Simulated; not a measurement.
# Bands by layer and vacuum level of the (001) face of hcp Sc (6-atom slab)

How far below the vacuum do the levels of the (001) face of hcp Sc (6-atom slab) lie, and where along the normal do they sit?

Program: an electronic-structure code. Level of theory: DFT, PBEsol, plane-wave PAW, default files, scalar-relativistic. Results are calculated unless marked as measured.

This is a report of a sequence of runs, with most program output left out.

## Step 1: Starting point

The cell holds 6 atoms: 6 Sc. Cell: a = 3.309 Å, b = 3.309 Å, c = 29.183 Å, α = 90.0°, β = 90.0°, γ = 120.0°. It derives from Sc. How the cell was made: stoichiometric; both faces alike. Regions: L1, 1 atom (1 Sc); L2, 1 atom (1 Sc); L3, 1 atom (1 Sc); rest, 3 atoms (3 Sc). Vacuum lies along c.

## Step 2: Relaxing the atoms

Levels and vacuum steps follow bond lengths, so the atoms are relaxed first. 2 atoms are held to stand for the bulk.

The input, input.yaml:

```yaml
crystal:
  lattice:
    - [3.309, 0.0, 0.0]
    - [-1.6545, 2.8656780611, 0.0]
    - [0.0, 0.0, 29.18325]
  atoms:
    - { symbol: Sc, position: [0.333333333, 0.666666667, 0.725870148] }
    - { symbol: Sc, position: [0.666666667, 0.333333333, 0.635522089] }
    - { symbol: Sc, position: [0.333333333, 0.666666667, 0.54517403] }
    - { symbol: Sc, position: [0.666666667, 0.333333333, 0.45482597] }
    - { symbol: Sc, position: [0.333333333, 0.666666667, 0.364477911] }
    - { symbol: Sc, position: [0.666666667, 0.333333333, 0.274129852] }
kpoints:
  mp_grid: { grid: [12, 12, 1] }
scf:
  occupations: { method: fermi_dirac, width: 0.05 }
  n_extra_bands: 8
hamiltonian:
  xc: pbesol
  pseudopotentials: { kind: paw }
output:
  forces: true
  write_potential: true
  volumetric_format: []
relax:
  f_tol: 0.03
  max_steps: 45
  constraints: [{ sites: [2, 3] }]
```

Run with:

```console
> dft run input.yaml --threads 4 --pin off --max-ram 10240MiB --backend cpu --events-out ev --progress --plain --runs-dir out
```

Run time: 7.9 s. Hardware: 4 threads of Arm Neoverse V2, shared host; peak memory 0.74 GiB.

The steps of the relaxation:

```
step  energy less that of the first step (eV)  largest force component (eV/Å)
   1                                   0.0000                          0.3741
   2                                  -0.0877                          0.1146
   3                                  -0.0988                          0.0190
```

Forces are held to the 12 operations that the run works with; a distortion that breaks them can't arise in this run.

The atoms that moved most (Å):

```
atom     dx     dy      dz  length
 Sc1  0.000  0.000  -0.316   0.316
 Sc6  0.000  0.000   0.316   0.316
 Sc5  0.000  0.000   0.116   0.116
 Sc2  0.000  0.000  -0.116   0.116
```

The relaxed structure:

```xyz
6
Lattice="3.3090 0.0000 0.0000 -1.6545 2.8657 0.0000 0.0000 0.0000 29.1833" Properties=species:S:1:pos:R:3
Sc    0.0000    1.9105   20.8671
Sc    1.6545    0.9552   18.4309
Sc    0.0000    1.9105   15.9100
Sc    1.6545    0.9552   13.2733
Sc    0.0000    1.9105   10.7524
Sc    1.6545    0.9552    8.3161
```

Numbers from this step:

- free energy: -12666.6193 eV
- energy at zero smearing: -12666.5543 eV
- smearing term TS: 0.1299 eV
- Fermi energy: 3.368 eV
- symmetry operations: 12
- work function, upper face: 3.519 eV
- work function, lower face: 3.519 eV

The relaxation ends 16 meV an atom lower, with a largest force component of 0.019 eV/Å on the free atoms.

## Step 3: Bands by layer

This is the main run. States are solved along the surface zone's path and weighed by where they lie along the normal, since photoemission sees the top layers.

The input, input.yaml:

```yaml
crystal:
  lattice:
    - [3.309, 0.0, 0.0]
    - [-1.6545, 2.8656780611, 0.0]
    - [0.0, 0.0, 29.18325]
  atoms:
    - { symbol: Sc, position: [0.3333333333, 0.6666666667, 0.7150378566] }
    - { symbol: Sc, position: [0.6666666667, 0.3333333333, 0.6315566834] }
    - { symbol: Sc, position: [0.3333333333, 0.6666666667, 0.54517403] }
    - { symbol: Sc, position: [0.6666666667, 0.3333333333, 0.45482597] }
    - { symbol: Sc, position: [0.3333333333, 0.6666666667, 0.3684433166] }
    - { symbol: Sc, position: [0.6666666667, 0.3333333333, 0.2849621434] }
kpoints:
  mp_grid: { grid: [12, 12, 1] }
scf:
  occupations: { method: fermi_dirac, width: 0.05 }
  n_extra_bands: 10
hamiltonian:
  xc: pbesol
  pseudopotentials: { kind: paw }
output:
  forces: true
  write_potential: true
  volumetric_format: []
  efg: { contact_densities: true }
  dos:
    projected: true
    de: 0.05
    e_range: [-30, 12]
    method: { smearing: { sigma: 0.15, scheme: gaussian } }
  eigenstates:
    kpoints:
      - [0.33333333, 0.33333333, 0.0]
      - [0.31666667, 0.31666667, 0.0]
      - [0.3, 0.3, 0.0]
      - [0.28333333, 0.28333333, 0.0]
      - [0.26666667, 0.26666667, 0.0]
      - [0.25, 0.25, 0.0]
      # [... 40 more points ...]
      - [0.36666667, 0.26666667, 0.0]
      - [0.35, 0.3, 0.0]
    e_range: [-8.0, 4.0]
    unfold:
      supercell_matrix: [[1, 0, 0], [0, 1, 0], [0, 0, 1]]
      layers:
        axis: 3
        edges: [0.147897, 0.326703, 0.458259, 0.541741, 0.673297, 0.852102]
```

Elapsed: 9.2 s, on 4 threads; peak memory 0.8 GiB; 35 s of CPU time.

This step gave:

```
Fermi energy                                   : 3.367 eV
zero of energy                                 : Fermi level
share of occupied states in no projected shell : 0.0139 of the occupied states in the window
DOS at the Fermi level                         : 15.12 states/eV/cell
work function, upper face                      : 3.520 eV
work function, lower face                      : 3.520 eV
```

A(k,E), total over k along the path and E. Zero: Fermi level.

Values in eV⁻¹, 12 rows by 16 columns, each cell a mean:
```
8.0 5.1 2.9 4.3 5.4 3.6 2.8 3.1 4.7 5.2 3.7 3.0 2.9 3.6 6.2 8.1
7.6 8.5 8.9 5.5 3.4 2.4 2.4 2.4 2.8 4.1 5.7 5.9 5.5 5.7 6.1 7.3
7.0 4.9 2.6 2.1 1.0 0.2 0.2 0.2 0.5 1.5 2.6 3.4 3.6 4.7 7.2 7.2
0.4 2.3 2.1 1.5 1.7 1.5 1.2 1.3 1.8 1.6 1.8 3.5 5.3 4.2 1.2 0.3
0.1 0.3 2.1 1.6 1.3 1.3 1.5 1.4 1.2 1.5 2.1 1.9 0.3 0.2 0.1 0.1
0.1 0.1 0.5 2.1 1.4 1.3 1.3 1.3 1.3 1.7 1.7 0.2 0.1 0.1 0.1 0.1
0.0 0.0 0.1 0.9 2.0 1.5 1.3 1.4 1.7 1.8 0.2 0.1 0.0 0.0 0.0 0.0
0.0 0.0 0.0 0.1 1.0 2.1 1.6 1.9 1.8 0.3 0.0 0.0 0.0 0.0 0.0 0.0
0.0 0.0 0.0 0.0 0.1 0.5 1.2 0.9 0.1 0.0 0.0 0.0 0.0 0.0 0.0 0.0
0.0 0.0 0.0 0.0 0.0 0.0 0.1 0.1 0.0 0.0 0.0 0.0 0.0 0.0 0.0 0.0
0.0 0.0 0.0 0.0 0.0 0.0 0.0 0.0 0.0 0.0 0.0 0.0 0.0 0.0 0.0 0.0
0.0 0.0 0.0 0.0 0.0 0.0 0.0 0.0 0.0 0.0 0.0 0.0 0.0 0.0 0.0 0.0
```
Columns: k along the path (Å⁻¹) from 0 to 3.00; rows upwards: E (eV) from -7.7 to 0.876.

A(k,E), top over k along the path and E. Zero: Fermi level.

Values in eV⁻¹, 12 rows by 16 columns, each cell a mean:
```
2.31 1.07 0.53 0.93 1.16 0.63 0.42 0.50 0.95 1.14 0.98 1.08 1.14 1.24 1.68 2.35
0.97 1.76 1.96 1.21 0.92 0.95 1.05 1.00 0.91 0.96 1.08 0.88 0.71 0.76 0.88 0.90
1.05 0.69 0.41 0.35 0.13 0.05 0.05 0.05 0.07 0.21 0.45 0.60 0.62 0.85 1.15 1.10
0.06 0.30 0.41 0.31 0.28 0.15 0.11 0.13 0.23 0.29 0.37 0.65 0.88 0.59 0.15 0.05
0.02 0.03 0.30 0.36 0.28 0.23 0.24 0.24 0.24 0.33 0.41 0.22 0.05 0.03 0.02 0.02
0.01 0.01 0.05 0.34 0.34 0.31 0.30 0.31 0.31 0.38 0.21 0.02 0.01 0.01 0.01 0.01
0.01 0.01 0.01 0.09 0.35 0.37 0.34 0.35 0.39 0.23 0.03 0.01 0.01 0.01 0.01 0.01
0.00 0.00 0.01 0.01 0.10 0.31 0.31 0.32 0.21 0.03 0.01 0.01 0.01 0.01 0.00 0.00
0.00 0.00 0.00 0.01 0.01 0.04 0.10 0.07 0.02 0.01 0.00 0.00 0.00 0.00 0.00 0.00
0.00 0.00 0.00 0.00 0.01 0.01 0.01 0.01 0.01 0.00 0.00 0.00 0.00 0.00 0.00 0.00
0.00 0.00 0.00 0.00 0.00 0.00 0.00 0.00 0.00 0.00 0.00 0.00 0.00 0.00 0.00 0.00
0.00 0.00 0.00 0.00 0.00 0.00 0.00 0.00 0.00 0.00 0.00 0.00 0.00 0.00 0.00 0.00
```
Columns: k along the path (Å⁻¹) from 0 to 3.00; rows upwards: E (eV) from -7.7 to 0.876.

A(k,E), middle over k along the path and E. Zero: Fermi level.

Ten even steps from '_' (0.00 eV⁻¹) to '@' (2.56 eV⁻¹), each cell a mean:
```
--------::....::--::::------::::--::..____________..::------
::::::....::----::::..______..::::::----::..________..::::::
------====--::::..______________..::::::--==========--------
@@##++==--::..________________________..::::----------==##@@
--==--::::::....____________________......::......::--++++--
__..::..____......______________............::------==::____
____......______........__..........______..------::________
______......______..__________..________..::..______________
________......________......__________......________________
__________..__..____________________......__________________
____________..__..______________....__..____________________
____________....__....________..____..______________________
______________....__..........____..________________________
________________....__________....__________________________
____________________............____________________________
________________________..__________________________________
____________________________________________________________
____________________________________________________________
____________________________________________________________
____________________________________________________________
____________________________________________________________
____________________________________________________________
```
Columns: k along the path (Å⁻¹) from 0 to 3.00; rows upwards: E (eV) from -7.7 to 0.876.

Peaks of A(k,E) at the labelled points: for each region the eleven nearest the zero at most, each over 6 % of that point's highest, and the highest may be left out; weight and spread sum the levels within three half widths or 0.3 eV, so near peaks share levels. Peaks of the spectral function, the first 40 of 56 rows:

```
point  weight on  E (eV)  A (1/eV)  weight near the peak  rms spread of levels (eV)
    K      total   -0.66     18.18                     9                      0.111
    K      total   -0.46     19.33                     9                      0.111
    K      total   -0.02     9.475                     2                          0
    K      total    0.36     10.59                     4                      0.082
    K      total    0.52     11.07                     6                      0.157
    K      total    0.74     10.46                     6                      0.175
    K        top   -0.66     3.313                 1.098                      0.094
    K        top   -0.46     1.531                 1.098                      0.094
    K        top   -0.02     1.414                 0.287                          0
    K        top    0.38     2.805                 1.413                      0.077
    K        top    0.52     4.492                 1.965                      0.139
    K        top    0.74     2.909                 1.821                      0.163
    K     middle   -0.68     2.085                   1.6                      0.109
    K     middle   -0.44     4.374                   1.6                      0.109
    K     middle   -0.02     1.556                  0.33                          0
    K     middle    0.36     0.926                 0.191                      0.024
    K     middle    0.76     1.057                 0.655                      0.099
    Γ      total      -5     4.178                     1                          0
    Γ      total    -4.6     4.196                     1                          0
    Γ      total      -4     4.137                     1                          0
    Γ      total   -3.22     4.099                     1                          0
    Γ      total   -2.36     4.092                     1                          0
    Γ      total   -1.82     4.129                     1                          0
    Γ      total    0.06      8.13                     2                      0.003
    Γ      total    0.64     4.822                     2                      0.139
    Γ      total    0.92     5.466                     3                      0.231
    Γ        top    -4.6     0.842                 0.204                          0
    Γ        top      -4     1.102                  0.27                          0
    Γ        top   -3.22     0.958                 0.235                          0
    Γ        top   -2.36     0.708                 0.174                          0
    Γ        top    0.06     3.644                 0.915                      0.003
    Γ     middle      -5     1.063                 0.265                          0
    Γ     middle      -4     0.934                 0.231                          0
    Γ     middle   -3.22     0.293                 0.068                          0
    Γ     middle   -2.36     0.598                 0.146                          0
    Γ     middle   -1.82     0.815                   0.2                          0
    Γ     middle    0.64     1.414                 0.514                      0.133
    Γ     middle    0.92     0.947                 0.668                      0.229
    M      total    -1.6     8.553                     4                      0.119
    M      total   -1.44     7.828                     5                      0.149
```

The DOS has structure finer than the step of the table below, so its rows give means over 1 eV, whole bins alone (the curve runs from -30.0 to 0.625 eV). Peaks (eV: height): total -27.7: 45.0, 0.0: 15.2; Sc 3d 0.0: 12.5; Sc 4s -3.0: 1.70, -2.4: 2.13, -1.8: 2.47, 0.0: 1.05; Sc 4p* 0.0: 1.69; Sc 3p -27.7: 44.8.

* holds the states left over by the projection beside any projected weight of its own. The DOS by E, zero at the Fermi level; means over each step; values in states/eV/cell:

```
E (eV)  total    Sc 3d    Sc 4s   Sc 4p*  Sc 3p
   -29  0.355  0.00119  0.00145        0  0.352
   -28   32.9    0.107    0.107        0   32.6
   -27   2.79  0.00621  0.00425        0   2.78
   -26      0        0        0        0      0
   -25      0        0        0        0      0
   -24      0        0        0        0      0
   -23      0        0        0        0      0
   -22      0        0        0        0      0
   -21      0        0        0        0      0
   -20      0        0        0        0      0
   -19      0        0        0        0      0
   -18      0        0        0        0      0
   -17      0        0        0        0      0
   -16      0        0        0        0      0
   -15      0        0        0        0      0
   -14      0        0        0        0      0
   -13      0        0        0        0      0
   -12      0        0        0        0      0
   -11      0        0        0        0      0
   -10      0        0        0        0      0
    -9      0        0        0        0      0
    -8      0        0        0        0      0
    -7      0        0        0        0      0
    -6      0        0        0        0      0
    -5  0.218   9.9e-4    0.215  0.00187      0
    -4  0.916   0.0285    0.870   0.0166      0
    -3   1.58    0.200     1.34   0.0422      0
    -2   3.36     1.36     1.89    0.111      0
    -1   6.09     4.70     1.12    0.267      0
     0   11.9     9.98    0.704     1.19      0
```

Sums over each group's atoms; a table of it gives point samples, which can step over narrow peaks. Table of DOS of the group by E, zero at the Fermi level; 7 of 12 lines; values in states/eV:

```
E (eV)  other layers: Sc 3d  layer 1: Sc 3d  other layers: Sc 4s  layer 3: Sc 3d  layer 2: Sc 3d  layer 1: Sc 4s  layer 3: Sc 4s
   -28               0.0636          0.0111               0.0709          0.0303          0.0222          0.0110          0.0358
   -26                    0               0                    0               0               0               0               0
   -24                    0               0                    0               0               0               0               0
   -22                    0               0                    0               0               0               0               0
   -20                    0               0                    0               0               0               0               0
   -18                    0               0                    0               0               0               0               0
   -16                    0               0                    0               0               0               0               0
   -14                    0               0                    0               0               0               0               0
   -12                    0               0                    0               0               0               0               0
   -10                    0               0                    0               0               0               0               0
    -8                    0               0                    0               0               0               0               0
    -6                    0               0                    0               0               0               0               0
    -4               0.0133         0.00527                0.471         0.00489         0.00312           0.135           0.171
    -2                0.497           0.134                0.801           0.170           0.193           0.299           0.236
     0                 5.86            2.43                0.459            1.78            1.65           0.271          0.0885
```

Simulated valence spectra by photon energy, shown to 13 eV, since a deeper line would dwarf them at some energies; the 100 % can be that line's tail at the edge; this run's widths, added to any smearing of the DOS itself: Gaussian 0.15 eV, Lorentzian 0.05 eV plus 0.05 an eV of depth. Intensity against binding energy, zero at the Fermi level; values in % of the maximum within 13 eV:

```
binding energy (eV)  21.2 eV   60 eV  150 eV  1486.7 eV  8047.8 eV
               -1.0    0.562   0.548   0.699       3.16       1.24
               -0.5     1.49    1.46    1.62       4.34       1.87
                0.0     59.4    60.2    59.9       63.0       25.6
                0.5     62.3    59.0    60.2       64.5       25.7
                1.0     44.3    41.9    43.4       80.5       61.4
                1.5     25.9    23.4    25.5       86.8       84.3
                2.0     10.4    9.28    10.9       70.6       76.9
                2.5     5.45    4.93    6.30       67.2       77.6
                3.0     3.08    2.96    4.12       58.8       68.2
                3.5     1.60    1.53    2.43       44.4       51.7
                4.0    0.961   0.908    1.62       35.7       41.9
                4.5    0.514   0.461   0.978       23.9       27.3
                5.0    0.221   0.195   0.515       10.9       10.6
                5.5    0.110   0.108   0.363       5.38       3.03
                6.0   0.0790  0.0806   0.333       4.67       1.93
                6.5   0.0617  0.0651   0.324       4.52       1.56
                7.0   0.0500  0.0548   0.323       4.54       1.39
                7.5   0.0416  0.0474   0.326       4.64       1.31
                8.0   0.0353  0.0420   0.334       4.79       1.27
                8.5   0.0303  0.0378   0.344       4.98       1.26
                9.0   0.0264  0.0346   0.356       5.20       1.27
                9.5   0.0232  0.0322   0.370       5.45       1.30
               10.0   0.0206  0.0303   0.387       5.72       1.34
               10.5   0.0183  0.0289   0.405       6.03       1.38
               11.0   0.0165  0.0278   0.426       6.37       1.44
               11.5        -  0.0271   0.450       6.75       1.51
               12.0        -  0.0266   0.476       7.16       1.59
               12.5        -  0.0264   0.504       7.62       1.68
```

Maxima picked by a test of local sharpness, so broad peaks and shoulders can be missing; peaks within 0.45 eV of a curve's cut are left out. Valence peaks, by row:

```
photon energy (eV)  binding energy (eV)  height (% of the maximum within 13 eV)  main shell  its share (%)
              21.2                 0.15                                     100       Sc 3d          99.26
                60                 28.2                                   6.262       Sc 3p          94.38
                60                    1                                   42.25       Sc 3d          98.05
                60                 0.15                                     100       Sc 3d          99.26
               150                28.15                                   201.1       Sc 3p           99.8
               150                    1                                   43.77       Sc 3d          95.61
               150                 0.15                                     100       Sc 3d          98.13
              1487                27.95                                    2977       Sc 3p          99.94
              1487                 2.95                                   59.71       Sc 4s          92.12
              1487                  2.3                                   76.48       Sc 4s          90.08
              1487                  1.7                                   94.67       Sc 4s          82.31
              1487                 1.15                                   86.52       Sc 4s          65.62
              1487                 0.15                                     100       Sc 3d          62.15
              8048                 27.9                                   634.8       Sc 3p          99.67
              8048                 2.95                                   69.09       Sc 4s          98.94
              8048                 2.35                                   87.03       Sc 4s          99.02
              8048                 1.75                                     100       Sc 4s          98.76
              8048                 0.15                                    38.3       Sc 4s          88.95
```

[end of part 1 of 2]

[Logs are printed without paths, hosts, clocks, repeated set-up lines and the standing remarks that a program may print on its own settings, such as how far it seeks lower states.]

[Hosts, paths, dates, database ids (printed as entryN), source tags and the programs' standing remarks are cut or masked in the printed files.]

[Maps of the electrostatic potential energy from the program leave out the sawtooth potential of an applied field or a dipole correction, so their vacuum need not be flat; work functions include it.]
